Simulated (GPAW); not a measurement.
# Core-hole calculation of the Si K edge in Si on a C site in Ta2C

What would an atomic-resolution core-loss or X-ray measurement see at and around this defect? System: Si on a C site in Ta2C.

Main program and level: GPAW 26.7.0; X-ray absorption from dipole matrix elements to empty bands, plane-wave PAW LDA, without spin-orbit coupling.

Most raw output is cut from this account.

### 1. Starting point

The cell holds 24 atoms: 16 Ta, 1 Si and 7 C. Its edges and angles: a = 7.308 Å, b = 7.308 Å, c = 7.941 Å, α = 114.9°, β = 114.9°, γ = 94.8°. It derives from Ta2C. Si on a C site, neutral, in a 24-site supercell of Ta2C.

### 2. Relaxation

Bond lengths around the absorber set the edge shape, so the atoms are relaxed before any spectrum.

Input file relax.py:

```python
import numpy as np
from ase import Atoms
from ase.parallel import parprint, paropen
from gpaw import GPAW, PW, FermiDirac, Mixer, MixerDif, setup_paths
from ase.optimize import BFGS

atoms = Atoms('Ta16SiC7',
    cell=[[-4.65885, 2.6897883, 4.9464],
     [4.65885, -2.6897883, 4.9464],
     [3.1059, 5.3795766, -4.9464]],
    scaled_positions=[[0.4156617, 0.5823283, 0.25],
     [0.9156617, 0.0823283, 0.25],
     [0.2906617, 0.9573283, 0.5],
     [0.7906617, 0.4573283, 0.5],
     [0.6656617, 0.8323283, 0.75],
     [0.1656617, 0.3323283, 0.75],
     [0.0406617, 0.7073283, 0],
     [0.5406617, 0.2073283, 0],
     [0.3343383, 0.1676717, 0.25],
     [0.8343383, 0.6676717, 0.25],
     [0.2093383, 0.5426717, 0.5],
     [0.7093383, 0.0426717, 0.5],
     [0.5843383, 0.4176717, 0.75],
     [0.0843383, 0.9176717, 0.75],
     [0.9593383, 0.2926717, 0],
     [0.4593383, 0.7926717, 0],
     [0, 0, 0],
     [0.5, 0.5, 0],
     [0.875, 0.375, 0.25],
     [0.375, 0.875, 0.25],
     [0.25, 0.25, 0.5],
     [0.75, 0.75, 0.5],
     [0.625, 0.125, 0.75],
     [0.125, 0.625, 0.75]],
    pbc=True)
atoms.calc = GPAW(legacy_gpaw=True, mode=PW(400, force_complex_dtype=True), xc='LDA', setups={},
    kpts={'size': (3, 3, 3), 'gamma': True}, occupations=FermiDirac(0.08),
    charge=0, mixer=Mixer(0.1, 5, 50), maxiter=150,
    convergence={'density': 0.0001, 'eigenstates': 1e-6}, txt='relax.txt')
steps = []
opt = BFGS(atoms, logfile='-')
opt.attach(lambda: steps.append([atoms.get_potential_energy(), float(np.linalg.norm(atoms.get_forces(), axis=1).max())]))
done = opt.run(fmax=0.06, steps=35)
out = dict(done=bool(done), steps=steps, frac=atoms.get_scaled_positions().tolist())
import json
with paropen('out.json', 'w') as f:
    json.dump(out, f)
```

Started as:

```sh
$ OMP_NUM_THREADS=1 mpirun -n 4 gpaw python relax.py
```

The job ended after 6.7 min (4 MPI ranks of Intel Xeon 6975P-C (Granite Rapids), shared host; peak memory 0.55 GiB).

In 8 steps the energy fell by 2430 meV (energies extrapolated to zero smearing) and the largest force to 0.037 eV/Å. Atom 2 (Ta; the text counts from 1, the script from 0) is among those that moved most, by 0.17 Å.

### 3. Ground state of the crystal

The ground state comes first: it tells whether the system has a gap, which decides how the excited electron is treated.

Input file scf.py:

```python
import numpy as np
from ase import Atoms
from ase.parallel import parprint, paropen
from gpaw import GPAW, PW, FermiDirac, Mixer, MixerDif, setup_paths
from gpaw.test import gen
setup_paths.insert(0, '.')
gen('Si', name='nch1s', xcname='LDA', corehole=(1, 0, 0), write_xml=True)
from gpaw.mpi import world
world.barrier()

atoms = Atoms('Ta16SiC7',
    cell=[[-4.65885, 2.6897883, 4.9464],
     [4.65885, -2.6897883, 4.9464],
     [3.1059, 5.3795766, -4.9464]],
    scaled_positions=[[0.4185817, 0.5813752, 0.2480095],
     [0.9078389, 0.0897283, 0.2692893],
     [0.2884162, 0.9584887, 0.4947699],
     [0.7936463, 0.4637185, 0.5052302],
     [0.6385496, 0.8204392, 0.730711],
     [0.1705722, 0.3333657, 0.7519904],
     [0.0454703, 0.6875451, 0],
     [0.5425328, 0.2084513, 1],
     [0.3614504, 0.1795608, 0.269289],
     [0.8294278, 0.6666343, 0.2480096],
     [0.2063537, 0.5362815, 0.4947698],
     [0.7115838, 0.0415113, 0.5052301],
     [0.5814183, 0.4186248, 0.7519905],
     [0.0921611, 0.9102717, 0.7307107],
     [0.9545297, 0.3124549, 1],
     [0.4574672, 0.7915487, 0],
     [0, 0, 0],
     [0.5, 0.5, 1],
     [0.8731989, 0.3765747, 0.2511318],
     [0.3779328, 0.874557, 0.2511318],
     [0.2505008, 0.2505008, 0.5010008],
     [0.7494992, 0.7494992, 0.4989992],
     [0.6220672, 0.125443, 0.7488682],
     [0.1268011, 0.6234253, 0.7488682]],
    pbc=True)
atoms.calc = calc = GPAW(legacy_gpaw=True, mode=PW(400, force_complex_dtype=True), xc='LDA', setups={16: 'nch1s'},
    kpts={'size': (3, 3, 3), 'gamma': True}, occupations=FermiDirac(0.05),
    charge=0, mixer=Mixer(0.1, 5, 50), maxiter=150,
    convergence={'density': 0.0001, 'eigenstates': 1e-6}, txt='scf.txt')
energy = atoms.get_potential_energy() + calc.get_reference_energy()
ef = calc.get_fermi_level()
out = dict(energy=energy, fermi=ef, forces=atoms.get_forces().tolist())
parprint(f'all-electron energy {energy:.4f} eV, Fermi level {ef:.4f} eV')
ev = np.array([[calc.get_eigenvalues(k, s) for k in range(len(calc.get_ibz_k_points()))] for s in range(calc.get_number_of_spins())])
out['homo'], out['lumo'], out['counts'] = ev[ev < ef].max(), ev[ev > ef].min(), sorted(set((ev < ef).sum((0, 2)).tolist()))
out['filled'] = (ev[:, 0] < ef).sum(1).tolist()
import json
with paropen('out.json', 'w') as f:
    json.dump(out, f)
```

Started as:

```sh
$ OMP_NUM_THREADS=1 mpirun -n 4 gpaw python scf.py
```

It took 98 s on 4 MPI ranks; peak memory 0.51 GiB.

The mesh shows no gap, so the system is treated as a metal and the core electron is put at the Fermi level (neutral cell).

### 4. Reference energy of the cell

The photon energy needs a difference of total energies, so the cell and mesh of the coming hole run are first run without a hole.

scf.py: that of step 3 with these lines changed.

```diff
@@ -21,3 +21,3 @@
      [0.0454703, 0.6875451, 0],
-     [0.5425328, 0.2084513, 1],
+     [0.5425328, 0.2084513, 0],
      [0.3614504, 0.1795608, 0.269289],
@@ -28,6 +28,6 @@
      [0.0921611, 0.9102717, 0.7307107],
-     [0.9545297, 0.3124549, 1],
+     [0.9545297, 0.3124549, 0],
      [0.4574672, 0.7915487, 0],
      [0, 0, 0],
-     [0.5, 0.5, 1],
+     [0.5, 0.5, 0],
      [0.8731989, 0.3765747, 0.2511318],
@@ -40,3 +40,3 @@
 atoms.calc = calc = GPAW(legacy_gpaw=True, mode=PW(400, force_complex_dtype=True), xc='LDA', setups={16: 'nch1s'},
-    kpts={'size': (3, 3, 3), 'gamma': True}, occupations=FermiDirac(0.05),
+    kpts={'size': (3, 3, 3), 'gamma': True}, occupations=FermiDirac(0.1),
     charge=0, mixer=Mixer(0.1, 5, 50), maxiter=150,
```

It took 98 s on 4 MPI ranks; peak memory 0.51 GiB.

Reference energy: -6798010.639 eV with the cores included.

### 5. Spectrum with XCH, Si atom 17

The holes are 7.3 Å apart. In GPAW the data set carries the hole's charge, so charge=0 means a charged cell and charge=-1 a neutral one. The excited electron is kept in the cell, where it fills the lowest empty states and screens the hole. After the field has converged, empty bands are computed with the density fixed and the dipole matrix elements are summed.

The absorber has 2 Ta at 2.33 Å and 4 Ta at 2.36 Å (octahedral; the defect atom itself).

Input file xas.py:

```python
import numpy as np
from ase import Atoms
from ase.parallel import parprint, paropen
from gpaw import GPAW, PW, FermiDirac, Mixer, MixerDif, setup_paths
from gpaw.test import gen
setup_paths.insert(0, '.')
gen('Si', name='fch1s', xcname='LDA', corehole=(1, 0, 1), write_xml=True)
from gpaw.mpi import world
world.barrier()

atoms = Atoms('Ta16SiC7',
    cell=[[-4.65885, 2.6897883, 4.9464],
     [4.65885, -2.6897883, 4.9464],
     [3.1059, 5.3795766, -4.9464]],
    scaled_positions=[[0.4185817, 0.5813752, 0.2480095],
     [0.9078389, 0.0897283, 0.2692893],
     [0.2884162, 0.9584887, 0.4947699],
     [0.7936463, 0.4637185, 0.5052302],
     [0.6385496, 0.8204392, 0.730711],
     [0.1705722, 0.3333657, 0.7519904],
     [0.0454703, 0.6875451, 0],
     [0.5425328, 0.2084513, 0],
     [0.3614504, 0.1795608, 0.269289],
     [0.8294278, 0.6666343, 0.2480096],
     [0.2063537, 0.5362815, 0.4947698],
     [0.7115838, 0.0415113, 0.5052301],
     [0.5814183, 0.4186248, 0.7519905],
     [0.0921611, 0.9102717, 0.7307107],
     [0.9545297, 0.3124549, 0],
     [0.4574672, 0.7915487, 0],
     [0, 0, 0],
     [0.5, 0.5, 0],
     [0.8731989, 0.3765747, 0.2511318],
     [0.3779328, 0.874557, 0.2511318],
     [0.2505008, 0.2505008, 0.5010008],
     [0.7494992, 0.7494992, 0.4989992],
     [0.6220672, 0.125443, 0.7488682],
     [0.1268011, 0.6234253, 0.7488682]],
    pbc=True)
atoms.calc = calc = GPAW(legacy_gpaw=True, mode=PW(400, force_complex_dtype=True), xc='LDA', setups={16: 'fch1s'},
    kpts={'size': (3, 3, 3), 'gamma': True}, occupations=FermiDirac(0.1),
    charge=-1, mixer=Mixer(0.1, 5, 50), maxiter=150,
    convergence={'density': 0.0001, 'eigenstates': 1e-6}, txt='scf.txt')
energy = atoms.get_potential_energy() + calc.get_reference_energy()
ef = calc.get_fermi_level()
out = dict(energy=energy, fermi=ef, forces=atoms.get_forces().tolist())
parprint(f'all-electron energy {energy:.4f} eV, Fermi level {ef:.4f} eV')
ev = np.array([[calc.get_eigenvalues(k, s) for k in range(len(calc.get_ibz_k_points()))] for s in range(calc.get_number_of_spins())])
out['homo'], out['lumo'], out['counts'] = ev[ev < ef].max(), ev[ev > ef].min(), sorted(set((ev < ef).sum((0, 2)).tolist()))
out['filled'] = (ev[:, 0] < ef).sum(1).tolist()

from ase.units import Ha
from gpaw.xas import dipole_matrix_elements
nb = int(calc.get_number_of_electrons() / 2) + 235
top, nb = nb, nb + 8 + nb // 12
nscf = calc.fixed_density(kpts={'size': (4, 4, 4), 'gamma': True}, nbands=nb,
    convergence={'bands': top, 'eigenstates': 5e-3}, maxiter=60, txt='nscf.txt')
cell = atoms.cell.array
ops = [cell.T @ U.T @ np.linalg.inv(cell.T) for U in nscf.wfs.kd.symmetry.op_scc]
E = np.arange(-6, 28, 0.1)
fwhm = np.interp(E, [4, 25], [0.9, 3.5])
Y, X, zero, highest = 0, 0, 1e9, 1e9
for spin in range(nscf.get_number_of_spins()):
    wfs = nscf.wfs
    mine = wfs.bd.get_slice()  # this rank's bands
    A = dipole_matrix_elements(wfs.setups[16])
    eps = np.zeros((wfs.kd.nibzkpts, nb))
    d = np.zeros((3, A.shape[1], wfs.kd.nibzkpts, nb), complex)
    for kpt in wfs.kpt_u:
        if kpt.s == spin and 16 in kpt.P_ani:
            eps[kpt.k, mine] = kpt.eps_n * Ha
            d[:, :, kpt.k, mine] = (kpt.weight * wfs.nspins / 2) ** 0.5 * np.inner(A, kpt.P_ani[16])
    world.sum(eps)
    world.sum(d)
    T = np.einsum('amkn,bmkn->abkn', d, d.conj()).real
    T = sum(np.einsum('ai,ijkn,bj->abkn', R, T, R) for R in ops) / len(ops)
    empty = eps > ef
    zero, highest = min(zero, eps[empty].min()), min(highest, eps[:, top - 1].min())
    lines = [(eps, T, empty)] if spin == 0 else lines + [(eps, T, empty)]
for eps, T, empty in lines:
    f = np.einsum('aakn->akn', T).reshape(3, -1)
    x = eps.ravel() - zero
    w = np.interp(x, E, fwhm) / 2.35482
    g = np.exp(-0.5 * ((E[:, None] - x) / w) ** 2) / (w * (2 * np.pi) ** 0.5)
    Y = Y + (f * empty.ravel()) @ g.T
    X = X + (f * ~empty.ravel()) @ g.T
out.update(E=E.round(2).tolist(), xas=Y.tolist(), xes=X.tolist(), zero=zero, valid=highest - zero, nk=len(eps), nb=nb)
for i in range(0, len(E), 10):
    parprint(f'{E[i]:7.2f}', *(f'{v:10.3e}' for v in Y[:, i]))
import json
with paropen('out.json', 'w') as f:
    json.dump(out, f)
```

Started as:

```sh
$ OMP_NUM_THREADS=1 mpirun -n 4 gpaw python xas.py
```

It took 7.2 min on 4 MPI ranks; peak memory 1.1 GiB.

The Si K spectrum, Si atom 17, excited-electron core hole (neutral cell) (energy from the lowest empty level; intensity scaled to a mean of 1 over the first 20 eV):

```csv
E (eV),isotropic,ε ∥ x,ε ∥ y,ε ∥ z
-2.0,0.00,0.00,0.00,0.00
-1.5,0.00,0.00,0.00,0.00
-1.0,0.00,0.00,0.00,0.00
-0.5,0.03,0.04,0.04,0.02
0.0,0.19,0.23,0.20,0.12
0.5,0.38,0.47,0.41,0.27
1.0,0.53,0.65,0.57,0.38
1.5,0.73,0.82,0.78,0.58
2.0,0.93,0.97,1.01,0.80
2.5,0.98,1.00,1.04,0.88
3.0,0.90,0.90,0.89,0.89
3.5,0.74,0.71,0.70,0.81
4.0,0.67,0.64,0.63,0.74
4.5,0.72,0.67,0.70,0.79
5.0,0.74,0.63,0.72,0.86
5.5,0.79,0.67,0.73,0.96
6.0,0.84,0.79,0.78,0.96
6.5,0.84,0.87,0.83,0.82
7.0,0.78,0.86,0.83,0.64
7.5,0.76,0.86,0.87,0.54
8.0,0.86,0.96,1.02,0.59
8.5,1.01,1.07,1.21,0.76
9.0,1.10,1.10,1.25,0.97
9.5,1.07,0.99,1.09,1.14
10.0,0.98,0.82,0.87,1.27
10.5,0.94,0.71,0.71,1.40
11.0,1.00,0.72,0.67,1.60
11.5,1.13,0.83,0.73,1.83
12.0,1.32,1.02,0.91,2.03
12.5,1.51,1.29,1.18,2.07
13.0,1.61,1.52,1.43,1.88
13.5,1.57,1.63,1.58,1.51
14.0,1.45,1.63,1.61,1.12
14.5,1.34,1.60,1.59,0.84
15.0,1.28,1.58,1.58,0.68
15.5,1.25,1.56,1.55,0.63
16.0,1.21,1.49,1.50,0.66
16.5,1.17,1.39,1.41,0.71
17.0,1.13,1.29,1.33,0.76
17.5,1.09,1.21,1.25,0.81
18.0,1.06,1.16,1.18,0.85
18.5,1.03,1.11,1.11,0.88
19.0,0.99,1.04,1.04,0.89
19.5,0.92,0.96,0.96,0.86
20.0,0.84,0.87,0.87,0.79
20.5,0.76,0.78,0.80,0.71
21.0,0.69,0.72,0.73,0.64
21.5,0.65,0.67,0.68,0.60
22.0,0.62,0.63,0.63,0.60
22.5,0.60,0.59,0.58,0.63
23.0,0.59,0.56,0.54,0.68
23.5,0.59,0.53,0.50,0.74
24.0,0.59,0.50,0.48,0.79
24.5,0.59,0.48,0.47,0.84
25.0,0.60,0.47,0.46,0.88
25.5,0.61,0.46,0.46,0.91
26.0,0.62,0.46,0.46,0.94
26.5,0.63,0.46,0.47,0.96
27.0,0.64,0.47,0.48,0.97
27.5,0.64,0.48,0.48,0.95
```

Main maxima below 24 eV (height): 2.4 eV (0.98), 6.2 eV (0.85), 9.1 eV (1.11) and 13.1 eV (1.61). A K edge sees empty p states on the absorber.

The total-energy difference is 1841.49 eV. One term is added: -14.86 eV, since the hole is spin-paired here and a spin-polarised one costs that much less in the free atom (computed apart). The photon energy is then 1826.63 eV. The tabulated edge of the element is 1839 eV. The functional leaves an error in such absolute values: in the free atom LDA prices this hole 7.8 eV below PBE (computed apart), and PBE is itself good to a few eV.

### 6. Reference energy of the cell

The absorbing element, whose data set is made anew, changes for the next run, so it gets a reference energy of its own.

scf.py: that of step 4 with these lines changed.

```diff
@@ -6,3 +6,3 @@
 setup_paths.insert(0, '.')
-gen('Si', name='nch1s', xcname='LDA', corehole=(1, 0, 0), write_xml=True)
+gen('C', name='nch1s', xcname='LDA', corehole=(1, 0, 0), write_xml=True)
 from gpaw.mpi import world
@@ -39,3 +39,3 @@
     pbc=True)
-atoms.calc = calc = GPAW(legacy_gpaw=True, mode=PW(400, force_complex_dtype=True), xc='LDA', setups={16: 'nch1s'},
+atoms.calc = calc = GPAW(legacy_gpaw=True, mode=PW(400, force_complex_dtype=True), xc='LDA', setups={19: 'nch1s'},
     kpts={'size': (3, 3, 3), 'gamma': True}, occupations=FermiDirac(0.1),
```

Started as:

```sh
$ OMP_NUM_THREADS=1 mpirun -n 4 gpaw python scf.py
```

Wall time 97 s (4 MPI ranks); peak memory 0.51 GiB.

Reference energy: -6798010.639 eV with the cores included.

### 7. Spectrum with XCH, C atom 20

The holes are 7.3 Å apart. The excited electron is kept in the cell, where it fills the lowest empty states and screens the hole. After the field has converged, empty bands are computed with the density fixed and the dipole matrix elements are summed.

The absorber has 2 Ta at 2.16 Å, 2 Ta at 2.18 Å and 2 Ta at 2.19 Å (octahedral; 3.1 Å from the defect atom).

xas.py: that of step 5 with these lines changed.

```diff
@@ -6,3 +6,3 @@
 setup_paths.insert(0, '.')
-gen('Si', name='fch1s', xcname='LDA', corehole=(1, 0, 1), write_xml=True)
+gen('C', name='fch1s', xcname='LDA', corehole=(1, 0, 1), write_xml=True)
 from gpaw.mpi import world
@@ -39,3 +39,3 @@
     pbc=True)
-atoms.calc = calc = GPAW(legacy_gpaw=True, mode=PW(400, force_complex_dtype=True), xc='LDA', setups={16: 'fch1s'},
+atoms.calc = calc = GPAW(legacy_gpaw=True, mode=PW(400, force_complex_dtype=True), xc='LDA', setups={19: 'fch1s'},
     kpts={'size': (3, 3, 3), 'gamma': True}, occupations=FermiDirac(0.1),
@@ -65,3 +65,3 @@
     mine = wfs.bd.get_slice()  # this rank's bands
-    A = dipole_matrix_elements(wfs.setups[16])
+    A = dipole_matrix_elements(wfs.setups[19])
     eps = np.zeros((wfs.kd.nibzkpts, nb))
@@ -69,5 +69,5 @@
     for kpt in wfs.kpt_u:
-        if kpt.s == spin and 16 in kpt.P_ani:
+        if kpt.s == spin and 19 in kpt.P_ani:
             eps[kpt.k, mine] = kpt.eps_n * Ha
-            d[:, :, kpt.k, mine] = (kpt.weight * wfs.nspins / 2) ** 0.5 * np.inner(A, kpt.P_ani[16])
+            d[:, :, kpt.k, mine] = (kpt.weight * wfs.nspins / 2) ** 0.5 * np.inner(A, kpt.P_ani[19])
     world.sum(eps)
```

Started as:

```sh
$ OMP_NUM_THREADS=1 mpirun -n 4 gpaw python xas.py
```

It took 7.3 min on 4 MPI ranks; peak memory 1.1 GiB; 29 min of CPU time.

The C K spectrum, C atom 20, excited-electron core hole (neutral cell) (energy from the lowest empty level; intensity scaled to a mean of 1 over the first 20 eV):

| E (eV) | isotropic | ε ∥ x | ε ∥ y | ε ∥ z |
| --- | --- | --- | --- | --- |
| -2.0 | 0.00 | 0.00 | 0.00 | 0.00 |
| -1.5 | 0.00 | 0.00 | 0.00 | 0.00 |
| -1.0 | 0.00 | 0.00 | 0.00 | 0.00 |
| -0.5 | 0.04 | 0.04 | 0.03 | 0.04 |
| 0.0 | 0.22 | 0.25 | 0.20 | 0.22 |
| 0.5 | 0.49 | 0.55 | 0.47 | 0.44 |
| 1.0 | 0.81 | 0.96 | 0.81 | 0.65 |
| 1.5 | 1.34 | 1.48 | 1.34 | 1.19 |
| 2.0 | 1.82 | 1.87 | 1.88 | 1.72 |
| 2.5 | 1.90 | 1.80 | 1.98 | 1.93 |
| 3.0 | 1.70 | 1.45 | 1.75 | 1.90 |
| 3.5 | 1.40 | 1.12 | 1.37 | 1.72 |
| 4.0 | 1.35 | 1.14 | 1.23 | 1.68 |
| 4.5 | 1.44 | 1.17 | 1.22 | 1.92 |
| 5.0 | 1.33 | 1.05 | 1.21 | 1.74 |
| 5.5 | 1.32 | 1.22 | 1.43 | 1.32 |
| 6.0 | 1.52 | 1.66 | 1.82 | 1.08 |
| 6.5 | 1.64 | 1.97 | 1.98 | 0.96 |
| 7.0 | 1.50 | 1.87 | 1.74 | 0.88 |
| 7.5 | 1.32 | 1.63 | 1.44 | 0.89 |
| 8.0 | 1.19 | 1.35 | 1.18 | 1.04 |
| 8.5 | 1.04 | 1.00 | 0.93 | 1.19 |
| 9.0 | 0.88 | 0.72 | 0.71 | 1.22 |
| 9.5 | 0.78 | 0.61 | 0.57 | 1.15 |
| 10.0 | 0.75 | 0.63 | 0.54 | 1.10 |
| 10.5 | 0.81 | 0.73 | 0.57 | 1.12 |
| 11.0 | 0.88 | 0.84 | 0.66 | 1.15 |
| 11.5 | 0.95 | 0.94 | 0.76 | 1.14 |
| 12.0 | 0.98 | 1.02 | 0.85 | 1.08 |
| 12.5 | 0.99 | 1.07 | 0.91 | 0.97 |
| 13.0 | 0.94 | 1.07 | 0.95 | 0.81 |
| 13.5 | 0.88 | 1.02 | 0.97 | 0.66 |
| 14.0 | 0.83 | 0.96 | 0.97 | 0.55 |
| 14.5 | 0.79 | 0.91 | 0.94 | 0.51 |
| 15.0 | 0.75 | 0.85 | 0.89 | 0.51 |
| 15.5 | 0.71 | 0.78 | 0.81 | 0.54 |
| 16.0 | 0.67 | 0.70 | 0.73 | 0.57 |
| 16.5 | 0.63 | 0.63 | 0.67 | 0.59 |
| 17.0 | 0.60 | 0.57 | 0.62 | 0.60 |
| 17.5 | 0.57 | 0.53 | 0.59 | 0.59 |
| 18.0 | 0.54 | 0.49 | 0.56 | 0.58 |
| 18.5 | 0.52 | 0.46 | 0.54 | 0.55 |
| 19.0 | 0.49 | 0.43 | 0.52 | 0.53 |
| 19.5 | 0.47 | 0.41 | 0.50 | 0.50 |
| 20.0 | 0.45 | 0.40 | 0.48 | 0.48 |
| 20.5 | 0.45 | 0.39 | 0.47 | 0.48 |
| 21.0 | 0.46 | 0.40 | 0.47 | 0.50 |
| 21.5 | 0.47 | 0.41 | 0.46 | 0.54 |
| 22.0 | 0.49 | 0.42 | 0.46 | 0.58 |
| 22.5 | 0.50 | 0.43 | 0.46 | 0.61 |
| 23.0 | 0.51 | 0.44 | 0.46 | 0.63 |
| 23.5 | 0.52 | 0.45 | 0.46 | 0.64 |
| 24.0 | 0.52 | 0.46 | 0.47 | 0.63 |
| 24.5 | 0.52 | 0.47 | 0.47 | 0.62 |
| 25.0 | 0.52 | 0.47 | 0.48 | 0.61 |
| 25.5 | 0.52 | 0.48 | 0.48 | 0.59 |
| 26.0 | 0.51 | 0.49 | 0.49 | 0.57 |
| 26.5 | 0.51 | 0.50 | 0.50 | 0.54 |
| 27.0 | 0.51 | 0.52 | 0.51 | 0.51 |
| 27.5 | 0.52 | 0.54 | 0.53 | 0.48 |

Main maxima below 24 eV (height): 2.4 eV (1.91), 4.5 eV (1.44), 6.5 eV (1.64) and 12.3 eV (0.99). A K edge sees empty p states; the first features are C p mixed into the empty d states of the Ta neighbours, and the broad ones above probably into the cations' higher empty bands.

The total-energy difference is 286.23 eV. One term is added: -6.67 eV, since the hole is spin-paired here and a spin-polarised one costs that much less in the free atom (computed apart). The photon energy is then 279.56 eV. The functional leaves an error in such absolute values: in the free atom LDA prices this hole 2.9 eV below PBE (computed apart), and PBE is itself good to a few eV.

[end of part 1 of 2]

[Logs are printed without paths, hosts, clocks, repeated set-up lines and the standing remarks that a program may print on its own settings, such as how far it seeks lower states.]

[Hosts, paths, dates, database ids (printed as entryN), source tags and the programs' standing remarks are cut or masked in the printed files.]

[Lists of maxima count a maximum above −3 eV only where it reaches 4 % of the highest in the window and stands out from its surroundings by 2 % of it (1.5 % where it reaches 55 %); shoulders and weaker maxima are passed over, and of the rest the first, up to two pre-edge ones and the few strongest are named.]
